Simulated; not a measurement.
# CrCuSe2: which magnetic order is lowest, part 2 of 2

A self-consistent run ends on one state, which hangs on the start. Several orders of CrCuSe2 are therefore started and their energies compared.

Plane-wave spin-polarised DFT; first run at LDA with U = 3.5 eV on Cr d and U = 6 eV on Cu d; each input names its own settings.

So far, largest site moment (μB): step 2 (run 1 (ferro ++)) 3.15; step 3 (run 2 (antiferro q=(1/2,1/2,1/2) +−−+)) 3.15; step 4 (run 3 (antiferro q=(0,0,1/2) +−−+)) 3.10; step 5 (start 4: antiferro q=(0,1/2,1/2) +−−+) 3.10; step 6 (order 5, typed as antiferro q=(1/2,1/2,1/2) +−+−) 3.15.

### 7. Run 6 (antiferro q=(0,1/2,1/2) +−+−)

To compare like with like, the orbital state of the lowest run so far is carried over.

This order needs a doubled cell of 8 atoms.

input.yaml

```yaml
crystal:
  lattice:
    - [1.838, 1.0611697948, 6.4566666667]
    - [-3.676, 2.1223395896, 12.9133333334]
    - [-1.838, -1.0611697947, 12.9133333334]
  atoms:
    - { symbol: Cr, position: [0.0, 0.0, 0.0], spin: 3.0 }
    - { symbol: Cr, position: [0.0, 0.5, 0.0], spin: -3.0 }
    - { symbol: Cu, position: [0.144, 0.0, 0.144], spin: 1.0 }
    - { symbol: Cu, position: [0.144, 0.5, 0.144], spin: -1.0 }
    - { symbol: Se, position: [0.261, 0.0, 0.261] }
    - { symbol: Se, position: [0.261, 0.5, 0.261] }
    - { symbol: Se, position: [0.739, 0.0, 0.739] }
    - { symbol: Se, position: [0.739, 0.5, 0.739] }
magnetization:
  spin_polarized: true
kpoints:
  mp_grid: { grid: [8, 4, 8] }
hamiltonian:
  xc: lda
  hubbard:
    occupation_matrices:
      a0_more:
        matrix:
          - [0.9852, 0.0, 0.0, 0.0, 0.0]
          - [0.0, 0.7127, 0.0, 0.0, 0.1811]
          - [0.0, 0.0, 0.7127, 0.1811, 0.0]
          - [0.0, 0.0, 0.1811, 0.869, 0.0]
          - [0.0, 0.1811, 0.0, 0.0, 0.869]
      a0_less:
        matrix:
          - [0.0662, 0.0, 0.0, 0.0, 0.0]
          - [0.0, 0.1766, 0.0, 0.0, -0.0806]
          - [0.0, 0.0, 0.1766, -0.0806, 0.0]
          - [0.0, 0.0, -0.0806, 0.1138, 0.0]
          - [0.0, -0.0806, 0.0, 0.0, 0.1138]
      a1_more:
        matrix:
          - [0.9836, 0.0, 0.0, 0.0, 0.0]
          - [0.0, 0.9892, 0.0, 0.0, -0.0035]
          - [0.0, 0.0, 0.9892, -0.0035, 0.0]
          - [0.0, 0.0, -0.0035, 0.9921, 0.0]
          - [0.0, -0.0035, 0.0, 0.0, 0.9921]
      a1_less:
        matrix:
          - [0.9794, 0.0, 0.0, 0.0, 0.0]
          - [0.0, 0.9876, 0.0, 0.0, -0.0028]
          - [0.0, 0.0, 0.9876, -0.0028, 0.0]
          - [0.0, 0.0, -0.0028, 0.9947, 0.0]
          - [0.0, -0.0028, 0.0, 0.0, 0.9947]
    sites:
      - { site: 0, l: d, u_eff: 3.5, starting_ns: [{ spin: up, occupation_matrix: a0_more }, { spin: down, occupation_matrix: a0_less }] }
      - { site: 1, l: d, u_eff: 3.5, starting_ns: [{ spin: up, occupation_matrix: a0_less }, { spin: down, occupation_matrix: a0_more }] }
      - { site: 2, l: d, u_eff: 6.0, starting_ns: [{ spin: up, occupation_matrix: a1_more }, { spin: down, occupation_matrix: a1_less }] }
      - { site: 3, l: d, u_eff: 6.0, starting_ns: [{ spin: up, occupation_matrix: a1_less }, { spin: down, occupation_matrix: a1_more }] }
scf:
  occupations: { method: fermi_dirac, width: 0.05 }
  lower_state_search: "off"
checkpoint:
  write: ground.run
  compress: false
  write_wavefunctions: false
  write_every: 100000
```

The run is started by

```console
$ dft run input.yaml --threads 2 --pin off --max-ram 5120MiB --backend cpu --events-out ev --progress --plain --runs-dir out
```

Elapsed: 82 s, on 2 threads of Arm Neoverse V2, shared host; peak memory 1.8 GiB.

The run ends antiferromagnetic, with moments up to 3.10 μB; some typed moments fell under 0.15 μB, 13.0 meV an atom above the first run in free energy.

### 8. Start 7: ferro ++

The same order again, its shells started from the orbital state of the lowest run.

input.yaml

```yaml
crystal:
  lattice:
    - [1.838, 1.0611697948, 6.4566666667]
    - [-1.838, 1.0611697948, 6.4566666667]
    - [0.0, -2.1223395895, 6.4566666667]
  atoms:
    - { symbol: Cr, position: [0.0, 0.0, 0.0], spin: 3.0 }
    - { symbol: Cu, position: [0.144, 0.144, 0.144], spin: 1.0 }
    - { symbol: Se, position: [0.261, 0.261, 0.261] }
    - { symbol: Se, position: [0.739, 0.739, 0.739] }
magnetization:
  spin_polarized: true
kpoints:
  mp_grid: { grid: [8, 8, 8] }
hamiltonian:
  xc: lda
  hubbard:
    occupation_matrices:
      a0_more:
        matrix:
          - [0.9852, 0.0, 0.0, 0.0, 0.0]
          - [0.0, 0.7127, 0.0, 0.0, 0.1811]
          - [0.0, 0.0, 0.7127, 0.1811, 0.0]
          - [0.0, 0.0, 0.1811, 0.869, 0.0]
          - [0.0, 0.1811, 0.0, 0.0, 0.869]
      a0_less:
        matrix:
          - [0.0662, 0.0, 0.0, 0.0, 0.0]
          - [0.0, 0.1766, 0.0, 0.0, -0.0806]
          - [0.0, 0.0, 0.1766, -0.0806, 0.0]
          - [0.0, 0.0, -0.0806, 0.1138, 0.0]
          - [0.0, -0.0806, 0.0, 0.0, 0.1138]
      a1_more:
        matrix:
          - [0.9836, 0.0, 0.0, 0.0, 0.0]
          - [0.0, 0.9892, 0.0, 0.0, -0.0035]
          - [0.0, 0.0, 0.9892, -0.0035, 0.0]
          - [0.0, 0.0, -0.0035, 0.9921, 0.0]
          - [0.0, -0.0035, 0.0, 0.0, 0.9921]
      a1_less:
        matrix:
          - [0.9794, 0.0, 0.0, 0.0, 0.0]
          - [0.0, 0.9876, 0.0, 0.0, -0.0028]
          - [0.0, 0.0, 0.9876, -0.0028, 0.0]
          - [0.0, 0.0, -0.0028, 0.9947, 0.0]
          - [0.0, -0.0028, 0.0, 0.0, 0.9947]
    sites:
      - { site: 0, l: d, u_eff: 3.5, starting_ns: [{ spin: up, occupation_matrix: a0_more }, { spin: down, occupation_matrix: a0_less }] }
      - { site: 1, l: d, u_eff: 6.0, starting_ns: [{ spin: up, occupation_matrix: a1_more }, { spin: down, occupation_matrix: a1_less }] }
scf:
  occupations: { method: fermi_dirac, width: 0.05 }
  lower_state_search: "off"
checkpoint:
  write: ground.run
  compress: false
  write_wavefunctions: false
  write_every: 100000
```

Elapsed: 29 s, on 2 threads; peak memory 0.61 GiB.

The run ends ferromagnetic, with moments up to 3.15 μB; some typed moments fell under 0.15 μB.

It ends on the same state as the earlier run of this order.

### 9. Ranking

Lowest of the starts tried; no proof of the ground state; magnetic atoms are those with over 0.25 μB in the lowest state with moments; «order kept» is no where a typed moment turned over or fell under 0.15 μB. Ranking, by row:

| typed order | final state | order kept | energy over the lowest (meV an atom) | energy (meV a magnetic atom) | largest moment (μB) | net moment (μB a cell) | atoms |
| --- | --- | --- | --- | --- | --- | --- | --- |
| antiferro q=(1/2,1/2,1/2) +--+ | antiferromagnetic | no | 0 | 0 | 3.15 | 0 | 8 |
| antiferro q=(1/2,1/2,1/2) +-+- | antiferromagnetic | no | 0 | 0 | 3.15 | 0 | 8 |
| ferro ++ | ferromagnetic | no | 0.898 | 3.593 | 3.145 | 3.012 | 4 |
| antiferro q=(0,0,1/2) +--+ | antiferromagnetic | no | 11.92 | 47.68 | 3.102 | 0 | 8 |
| antiferro q=(0,1/2,1/2) +--+ | antiferromagnetic | no | 13.86 | 55.42 | 3.099 | 0 | 8 |
| antiferro q=(0,1/2,1/2) +-+- | antiferromagnetic | no | 13.86 | 55.42 | 3.099 | 0 | 8 |

### 10. Results

```
lowest state found                : antiferromagnetic (typed antiferro q=(1/2,1/2,1/2) +−−+)
largest site moment in that state : 3.15 μB
net moment a cell in that state   : 0 μB
next state                        : ferromagnetic, 3.59 meV a magnetic atom higher
```

Of the runs that finished, the antiferromagnetic state from the start «antiferro q=(1/2,1/2,1/2) +−−+» lies lowest, with moments up to 3.15 μB, 3.6 meV a magnetic atom below the next, a ferromagnetic state. These are free energies at a smearing of 0.05 eV.

What this leaves open: Only free energies at a smearing of 0.05 eV are compared; with states at the Fermi level the differences shift at zero width. Only the starts of this study were tried; further patterns, canted and longer-period orders are not in the ranking. The cell is a database entry; whether it is the phase that this substance takes at low temperature was not checked, so the results belong to this structure alone. The program's own search for lower states was off in the run that this rests on.

[Logs and program files are shortened in this print: banners, set-up blocks, solver, clock and traceback lines can be left out without a mark of their own.]

[Logs are printed without paths, hosts, clocks, repeated set-up lines and the standing remarks that a program may print on its own settings, such as how far it seeks lower states.]

[Hosts, paths, dates, database ids (printed as entryN), source tags and the programs' standing remarks are cut or masked in the printed files.]

[Where a cell is said to come from a database of computed structures, the database is the Materials Project.]
